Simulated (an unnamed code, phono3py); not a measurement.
# Te2Mo (P6_3/mmc): thermal conductivity with phono3py, part 2 of 6

Aim: with force constants in hand, see how mesh, solver, isotopes and boundaries change the conductivity of Te2Mo.

The unnamed code and phono3py 4.10.0; DFT PBE, scalar-relativistic, plane waves, PAW (the session's first sound run).

So far, κ at 300 K (W/m/K): step 3 (relaxation-time solution) 21.6; step 5 (isotopes none) 22.7.

### 6. Another q-mesh, third order supercell 4×4×1, supercell 4×4×1

Level of this step: DFT PBE, scalar-relativistic, plane waves, PAW; phono3py on the unnamed code's force constants (phono3py).

The q-mesh of the transport sums changes, with the same scattering terms.

The input, phono3py.yaml:

```yaml
phono3py:
  version: "4.10.0"
  frequency_unit_conversion_factor: 15.633302
  symmetry_tolerance: 1.00000e-05

physical_unit:
  atomic_mass: "AMU"
  length: "angstrom"

space_group:
  type: "P6_3/mmc"
  number: 194
  Hall_symbol: "-P 6c 2c"

primitive_matrix:
- [  1.000000000000000,  0.000000000000000,  0.000000000000000 ]
- [  0.000000000000000,  1.000000000000000,  0.000000000000000 ]
- [  0.000000000000000,  0.000000000000000,  1.000000000000000 ]

supercell_matrix:
- [   4,   0,   0 ]
- [   0,   4,   0 ]
- [   0,   0,   1 ]

# [primitive_cell block left out]
unit_cell:
  lattice:
  - [     3.556648989901349,     0.000000000028868,     0.000000000000000 ] # a
  - [    -1.778324494975674,     3.080148377584398,     0.000000000000000 ] # b
  - [     0.000000000000000,     0.000000000000000,    15.341974661600000 ] # c
  points:
  - symbol: Te # 1
    coordinates: [  0.333333333333333,  0.666666666666667,  0.632146361100000 ]
    mass: 127.600000
    reduced_to: 1
  - symbol: Te # 2
    coordinates: [  0.666666666666667,  0.333333333333333,  0.132146361100000 ]
    mass: 127.600000
    reduced_to: 2
  - symbol: Te # 3
    coordinates: [  0.333333333333333,  0.666666666666667,  0.867853638900000 ]
    mass: 127.600000
    reduced_to: 3
  - symbol: Te # 4
    coordinates: [  0.666666666666667,  0.333333333333333,  0.367853638900000 ]
    mass: 127.600000
    reduced_to: 4
  - symbol: Mo # 5
    coordinates: [  0.333333333333333,  0.666666666666667,  0.250000000000000 ]
    mass: 95.950000
    reduced_to: 5
  - symbol: Mo # 6
    coordinates: [  0.666666666666667,  0.333333333333333,  0.750000000000000 ]
    mass: 95.950000
    reduced_to: 6

# [supercell block left out]
phonon_supercell_matrix:
- [   4,   0,   0 ]
- [   0,   4,   0 ]
- [   0,   0,   1 ]

# [phonon_primitive_cell block left out]
# [phonon_supercell block left out]
nac:
  born_effective_charge:
  - # 1 (Te)
    - [  1.593766781241080,  0.000000000000000,  0.000000000000000 ]
    - [  0.000000000000000,  1.593766781241080,  0.000000000000000 ]
    - [  0.000000000000000,  0.000000000000000,  0.495412157927283 ]
  - # 2 (Te)
    - [  1.593766781241080,  0.000000000000000,  0.000000000000000 ]
    - [  0.000000000000000,  1.593766781241080,  0.000000000000000 ]
    - [  0.000000000000000,  0.000000000000000,  0.495412157927283 ]
  - # 3 (Te)
    - [  1.593766781241080,  0.000000000000000,  0.000000000000000 ]
    - [  0.000000000000000,  1.593766781241080,  0.000000000000000 ]
    - [  0.000000000000000,  0.000000000000000,  0.495412157927283 ]
  - # 4 (Te)
    - [  1.593766781241080,  0.000000000000000,  0.000000000000000 ]
    - [  0.000000000000000,  1.593766781241080,  0.000000000000000 ]
    - [  0.000000000000000,  0.000000000000000,  0.495412157927283 ]
  - # 5 (Mo)
    - [ -3.187533562482160,  0.000000000000000,  0.000000000000000 ]
    - [  0.000000000000000, -3.187533562482161,  0.000000000000000 ]
    - [  0.000000000000000,  0.000000000000000, -0.990824315854567 ]
  - # 6 (Mo)
    - [ -3.187533562482161,  0.000000000000000,  0.000000000000000 ]
    - [  0.000000000000000, -3.187533562482160,  0.000000000000000 ]
    - [  0.000000000000000,  0.000000000000000, -0.990824315854567 ]
  dielectric_constant:
    - [ 18.296303309025134, -0.000000000000002,  0.000000000000000 ]
    - [ -0.000000000000002, 18.296303309025134,  0.000000000000000 ]
    - [  0.000000000000000,  0.000000000000000,  6.338478002222574 ]
  unit_conversion_factor: 14.399645
```

On the command line:

```console
> phono3py phono3py.yaml --mesh 5 5 1 --br --isotope --ts 100 300 600
```

Output:

```text
[banner, memory and clock lines left out]
Rust backend (phonors) using rayon (8 threads).
Running in phono3py.load mode.
Spglib version 2.8.0
----------------------------- General settings -----------------------------
Run mode: conductivity-RTA
HDF5 data compression filter: gzip
Crystal structure was read from "phono3py.yaml".
Supercell (dim): [4 4 1]
Phonon supercell (dim-fc2): [4 4 1]
Primitive matrix:
  [1. 0. 0.]
  [0. 1. 0.]
  [0. 0. 1.]
Spacegroup: P6_3/mmc (194)
Use -v option to watch primitive cell, unit cell, and supercell structures.
NAC parameters were read from "phono3py.yaml".
fc3 was read from "fc3.hdf5".
fc2 was read from "fc2.hdf5".
----------------------------- Force constants ------------------------------
Max drift of fc3: -0.00000400 (yyy) -0.00000400 (yyy) -0.00000400 (yyy)
Max drift of fc2: -0.00000500 (xx) -0.00000500 (xx)
--------------------------- Calculation settings ---------------------------
Non-analytical term correction (NAC): True
NAC unit conversion factor:  14.39964
BZ integration: Tetrahedron-method
Temperature:  100.0  300.0  600.0
Cutoff frequency: 0.01
Mesh sampling: [ 5 5 1 ]
Generating grid system ... [ 5 5 1 ]
fc3-r2q-transformation over three atoms: True
--------------------------- Phonon calculations ----------------------------
  PRB 50, 13035(R) (1994), PRB 55, 10355 (1997)
  G-cutoff distance: 0.75, Number of G-points: 305, Lambda: 0.30
Running harmonic phonon calculations...
-------------------- Lattice thermal conductivity (RTA) --------------------
Running heat capacity calculations...
Running velocity calculations...
Running isotope scattering calculations with tetrahedron method...
======================= Grid point 0 (1/5) =======================
q-point: ( 0.00  0.00  0.00)
Boundary mean free path (millimeter): 1000.000
Mass variance parameters: 2.84e-04 2.84e-04 2.84e-04 2.84e-04 5.98e-04 5.98e-04
Number of triplets: 5
Frequency     group velocity (x, y, z)     |gv|
  -0.002   (   0.000    0.000    0.000)    0.000
  -0.002   (   0.000    0.000    0.000)    0.000
  -0.001   (   0.000    0.000    0.000)    0.000
   0.318   (   0.000    0.000    0.000)    0.000
   0.318   (   0.000    0.000    0.000)    0.000
   0.328   (   0.000    0.000    0.000)    0.000
   3.416   (   0.000    0.000    0.000)    0.000
   3.416   (   0.000    0.000    0.000)    0.000
   3.425   (   0.000    0.000    0.000)    0.000
   3.425   (   0.000    0.000    0.000)    0.000
   5.028   (   0.000    0.000    0.000)    0.000
   5.030   (   0.000    0.000    0.000)    0.000
   6.869   (   0.000    0.000    0.000)    0.000
   6.869   (   0.000    0.000    0.000)    0.000
   6.872   (   0.000    0.000    0.000)    0.000
   6.872   (   0.000    0.000    0.000)    0.000
[...]
======================= Grid point 1 (2/5) =======================
q-point: ( 0.20  0.00  0.00)
Boundary mean free path (millimeter): 1000.000
Mass variance parameters: 2.84e-04 2.84e-04 2.84e-04 2.84e-04 5.98e-04 5.98e-04
Number of triplets: 9
Frequency     group velocity (x, y, z)     |gv|
[...]
[2 grid points left out]
======================= Grid point 7 (5/5) =======================
q-point: ( 0.40  0.20  0.00)
Boundary mean free path (millimeter): 1000.000
Mass variance parameters: 2.84e-04 2.84e-04 2.84e-04 2.84e-04 5.98e-04 5.98e-04
Number of triplets: 9
Frequency     group velocity (x, y, z)     |gv|
[...]
4.513   (   2.749   -4.762    0.000)    5.499
   4.516   (   2.772   -4.802    0.000)    5.544
   6.523   (   1.808   -3.132    0.000)    3.616
   6.525   (   1.810   -3.136    0.000)    3.621
   7.291   (  -2.275    3.940    0.000)    4.549
   7.298   (  -2.298    3.980    0.000)    4.595
   7.337   (   1.277   -2.255    0.000)    2.592
   7.337   (   1.312   -2.229    0.000)    2.587
=================== End of collection of collisions ===================
----------- Thermal conductivity (W/m-k) with tetrahedron method -----------
#  T(K)        xx         yy         zz         yz         xz         xy
  100.0      50.290     50.290      0.000      0.000      0.000     -0.000
  300.0      15.695     15.695      0.000      0.000      0.000     -0.000
  600.0       7.956      7.956      0.000      0.000      0.000     -0.000

Thermal conductivity related properties were written into
"kappa-m551.hdf5".
Summary of calculation was written in "phono3py.yaml".
```

It took 1.2 s on 8 threads of Intel Xeon at 2.70GHz, shared host; peak memory 0.1 GiB; 1.5 s of CPU time.

Numbers from this step:

```
κ at 300 K            : 10.46 W/m/K
κ xx, yy, zz at 300 K : 15.69, 15.69, 0 W/m/K
```

W/m/K. Kappa, by row:

```csv
T (K),xx,yy,zz,yz,xz,xy
100,50.29,50.29,0,0,0,0
300,15.69,15.69,0,0,0,0
600,7.956,7.956,0,0,0,0
```

This mesh is too coarse for the transport sums: κ at 300 K comes out at 10.5 against 21.6 W/(m K) in the base run.

### 7. Another q-mesh, third order supercell 4×4×1, supercell 4×4×1 (run 2)

The q-mesh of the transport sums changes, with the same scattering terms.

phono3py.yaml is that of step 6.

On the command line:

```console
> phono3py phono3py.yaml --mesh 7 7 1 --br --isotope --ts 100 300 600
```

Output:

```text
[banner, memory and clock lines left out]
Rust backend (phonors) using rayon (8 threads).
Running in phono3py.load mode.
Spglib version 2.8.0
----------------------------- General settings -----------------------------
Run mode: conductivity-RTA
HDF5 data compression filter: gzip
Crystal structure was read from "phono3py.yaml".
Supercell (dim): [4 4 1]
Phonon supercell (dim-fc2): [4 4 1]
Primitive matrix:
  [1. 0. 0.]
  [0. 1. 0.]
  [0. 0. 1.]
Spacegroup: P6_3/mmc (194)
Use -v option to watch primitive cell, unit cell, and supercell structures.
[...]
7.342   (   1.175    2.035    0.000)    2.350
   7.350   (   1.189    2.060    0.000)    2.379
=================== End of collection of collisions ===================
----------- Thermal conductivity (W/m-k) with tetrahedron method -----------
#  T(K)        xx         yy         zz         yz         xz         xy
  100.0      71.654     71.654      0.000      0.000      0.000     -0.000
  300.0      22.880     22.880      0.000      0.000      0.000     -0.000
  600.0      11.580     11.580      0.000      0.000      0.000     -0.000

Thermal conductivity related properties were written into
"kappa-m771.hdf5".
Summary of calculation was written in "phono3py.yaml".
```

Run time: 1.2 s. Hardware: 8 threads; peak memory 0.1 GiB.

This mesh is too coarse for the transport sums: κ at 300 K comes out at 15.2 against 21.6 W/(m K) in the base run.

### 8. Another q-mesh, third order supercell 4×4×1, supercell 4×4×1 (run 3)

The q-mesh of the transport sums changes, with the same scattering terms.

phono3py.yaml is that of step 7.

On the command line:

```console
> phono3py phono3py.yaml --mesh 11 11 3 --br --isotope --ts 100 300 600
```

Output:

```text
[banner, memory and clock lines left out]
Rust backend (phonors) using rayon (8 threads).
Running in phono3py.load mode.
Spglib version 2.8.0
----------------------------- General settings -----------------------------
Run mode: conductivity-RTA
HDF5 data compression filter: gzip
Crystal structure was read from "phono3py.yaml".
Supercell (dim): [4 4 1]
Phonon supercell (dim-fc2): [4 4 1]
Primitive matrix:
  [1. 0. 0.]
  [0. 1. 0.]
  [0. 0. 1.]
Spacegroup: P6_3/mmc (194)
Use -v option to watch primitive cell, unit cell, and supercell structures.
[...]
7.361   (  -1.033    1.789    0.175)    2.073
   7.365   (  -1.039    1.799   -0.174)    2.085
=================== End of collection of collisions ===================
----------- Thermal conductivity (W/m-k) with tetrahedron method -----------
#  T(K)        xx         yy         zz         yz         xz         xy
  100.0      94.751     94.751      6.386     -0.000      0.000     -0.000
  300.0      30.947     30.947      2.108     -0.000      0.000     -0.000
  600.0      15.671     15.671      1.054     -0.000      0.000     -0.000

Thermal conductivity related properties were written into
"kappa-m11113.hdf5".
Summary of calculation was written in "phono3py.yaml".
```

Run time: 4.2 s. Hardware: 8 threads; peak memory 0.1 GiB.

κ at 300 K goes from 21.6 in the base run to 21.3 W/(m K).

### 9. Another q-mesh, third order supercell 4×4×1, supercell 4×4×1 (run 4)

The q-mesh of the transport sums changes, with the same scattering terms.

phono3py.yaml is that of step 8.

On the command line:

```console
> phono3py phono3py.yaml --mesh 15 15 3 --br --isotope --ts 100 300 600
```

Output:

```text
[banner, memory and clock lines left out]
Rust backend (phonors) using rayon (8 threads).
Running in phono3py.load mode.
Spglib version 2.8.0
----------------------------- General settings -----------------------------
Run mode: conductivity-RTA
HDF5 data compression filter: gzip
Crystal structure was read from "phono3py.yaml".
Supercell (dim): [4 4 1]
Phonon supercell (dim-fc2): [4 4 1]
Primitive matrix:
  [1. 0. 0.]
  [0. 1. 0.]
  [0. 0. 1.]
Spacegroup: P6_3/mmc (194)
Use -v option to watch primitive cell, unit cell, and supercell structures.
[...]
7.378   (  -0.000   -0.000    0.179)    0.179
   7.383   (  -0.000   -0.000   -0.179)    0.179
=================== End of collection of collisions ===================
----------- Thermal conductivity (W/m-k) with tetrahedron method -----------
#  T(K)        xx         yy         zz         yz         xz         xy
  100.0      97.511     97.511      3.167     -0.000      0.000     -0.000
  300.0      30.914     30.914      1.042     -0.000      0.000     -0.000
  600.0      15.574     15.574      0.521     -0.000      0.000     -0.000

Thermal conductivity related properties were written into
"kappa-m15153.hdf5".
Summary of calculation was written in "phono3py.yaml".
```

It took 13 s on 8 threads; peak memory 0.1 GiB; 90 s of CPU time.

κ at 300 K goes from 21.6 in the base run to 21.0 W/(m K).

### 10. Another q-mesh, third order supercell 4×4×1, supercell 4×4×1 (run 5)

The q-mesh of the transport sums changes, with the same scattering terms.

phono3py.yaml is that of step 9.

On the command line:

```console
> phono3py phono3py.yaml --mesh 19 19 5 --br --isotope --ts 100 300 600
```

Output:

```text
[banner, memory and clock lines left out]
Rust backend (phonors) using rayon (8 threads).
Running in phono3py.load mode.
Spglib version 2.8.0
----------------------------- General settings -----------------------------
Run mode: conductivity-RTA
HDF5 data compression filter: gzip
Crystal structure was read from "phono3py.yaml".
Supercell (dim): [4 4 1]
Phonon supercell (dim-fc2): [4 4 1]
Primitive matrix:
  [1. 0. 0.]
  [0. 1. 0.]
  [0. 0. 1.]
Spacegroup: P6_3/mmc (194)
Use -v option to watch primitive cell, unit cell, and supercell structures.
[...]
7.374   (   0.515    0.892    0.195)    1.048
   7.377   (   0.517    0.895   -0.195)    1.052
=================== End of collection of collisions ===================
----------- Thermal conductivity (W/m-k) with tetrahedron method -----------
#  T(K)        xx         yy         zz         yz         xz         xy
  100.0      98.792     98.792      2.852     -0.000     -0.000     -0.000
  300.0      31.439     31.439      0.937     -0.000     -0.000     -0.000
  600.0      15.846     15.846      0.469     -0.000     -0.000     -0.000

Thermal conductivity related properties were written into
"kappa-m19195.hdf5".
Summary of calculation was written in "phono3py.yaml".
```

Elapsed: 60 s, on 8 threads; peak memory 0.12 GiB.

W/m/K. Kappa, by row:

```csv
T (K),xx,yy,zz,yz,xz,xy
100,98.79,98.79,2.852,0,0,0
300,31.44,31.44,0.9368,0,0,0
600,15.85,15.85,0.4689,0,0,0
```

κ at 300 K goes from 21.6 in the base run to 21.3 W/(m K).

### 11. Another q-mesh, third order supercell 4×4×1, supercell 4×4×1 (run 6)

The q-mesh of the transport sums changes, with the same scattering terms.

phono3py.yaml is that of step 10.

On the command line:

```console
> phono3py phono3py.yaml --mesh 23 23 5 --br --isotope --ts 100 300 600
```

Output:

```text
[banner, memory and clock lines left out]
Rust backend (phonors) using rayon (8 threads).
Running in phono3py.load mode.
Spglib version 2.8.0
----------------------------- General settings -----------------------------
Run mode: conductivity-RTA
HDF5 data compression filter: gzip
Crystal structure was read from "phono3py.yaml".
Supercell (dim): [4 4 1]
Phonon supercell (dim-fc2): [4 4 1]
Primitive matrix:
  [1. 0. 0.]
  [0. 1. 0.]
  [0. 0. 1.]
Spacegroup: P6_3/mmc (194)
Use -v option to watch primitive cell, unit cell, and supercell structures.
[...]
7.375   (  -0.479    0.829    0.195)    0.977
   7.378   (  -0.480    0.832   -0.195)    0.980
=================== End of collection of collisions ===================
----------- Thermal conductivity (W/m-k) with tetrahedron method -----------
#  T(K)        xx         yy         zz         yz         xz         xy
  100.0     108.498    108.498      2.152      0.000     -0.000     -0.000
  300.0      34.251     34.251      0.700      0.000     -0.000     -0.000
  600.0      17.236     17.236      0.350      0.000     -0.000     -0.000

Thermal conductivity related properties were written into
"kappa-m23235.hdf5".
Summary of calculation was written in "phono3py.yaml".
```

Run time: 96 s. Hardware: 8 threads; peak memory 0.13 GiB.

κ at 300 K goes from 21.6 in the base run to 23.1 W/(m K).

### 12. Another q-mesh, third order supercell 4×4×1, supercell 4×4×1 (run 7)

The q-mesh of the transport sums changes, with the same scattering terms.

phono3py.yaml is that of step 11.

On the command line:

```console
> phono3py phono3py.yaml --mesh 29 29 7 --br --isotope --ts 100 300 600
```

Output:

```text
[banner, memory and clock lines left out]
Rust backend (phonors) using rayon (8 threads).
Running in phono3py.load mode.
Spglib version 2.8.0
----------------------------- General settings -----------------------------
Run mode: conductivity-RTA
HDF5 data compression filter: gzip
Crystal structure was read from "phono3py.yaml".
Supercell (dim): [4 4 1]
Phonon supercell (dim-fc2): [4 4 1]
Primitive matrix:
  [1. 0. 0.]
  [0. 1. 0.]
  [0. 0. 1.]
Spacegroup: P6_3/mmc (194)
Use -v option to watch primitive cell, unit cell, and supercell structures.
[...]
7.377   (  -0.377    0.652    0.201)    0.780
   7.379   (  -0.378    0.654   -0.200)    0.781
=================== End of collection of collisions ===================
----------- Thermal conductivity (W/m-k) with tetrahedron method -----------
#  T(K)        xx         yy         zz         yz         xz         xy
  100.0     112.225    112.225      2.734     -0.000     -0.000     -0.000
  300.0      34.930     34.930      0.887     -0.000     -0.000     -0.000
  600.0      17.543     17.543      0.443     -0.000     -0.000     -0.000

Thermal conductivity related properties were written into
"kappa-m29297.hdf5".
Summary of calculation was written in "phono3py.yaml".
```

Elapsed: 7.4 min, on 8 threads; peak memory 0.18 GiB.

W/m/K. Kappa, by row:

```csv
T (K),xx,yy,zz,yz,xz,xy
100,112.2,112.2,2.734,0,0,0
300,34.93,34.93,0.8865,0,0,0
600,17.54,17.54,0.4433,0,0,0
```

κ at 300 K goes from 21.6 in the base run to 23.6 W/(m K).

### 13. Mesh convergence

This step: DFT PBE, scalar-relativistic, plane waves, PAW (phono3py 4.10.0).

Series, by row:

```csv
q mesh,kappa at 100 K (W/m/K),kappa at 300 K (W/m/K),kappa at 600 K (W/m/K),seconds
5x5x1,33.53,10.46,5.304,1.17
7x7x1,47.77,15.25,7.72,1.19
11x11x3,65.3,21.34,10.8,4.17
15x15x3,66.06,20.95,10.55,13.3
19x19x5,66.81,21.27,10.72,60.31
23x23x5,73.05,23.07,11.61,96.47
29x29x7,75.71,23.58,11.84,441.8
```

(Continued in part 3 of 6.)

[Logs are printed without paths, hosts, clocks, repeated set-up lines and the standing remarks that a program may print on its own settings, such as how far it seeks lower states.]

[Hosts, paths, dates, database ids (printed as entryN), source tags and the programs' standing remarks are cut or masked in the printed files.]

[A step with changed settings may run another functional than the one named; its input shows which.]

[Pressures of single members of a volume series are the stress at the run's cutoff; with an incomplete basis they can lie off −dE/dV of the same runs, and they are not shown converged.]
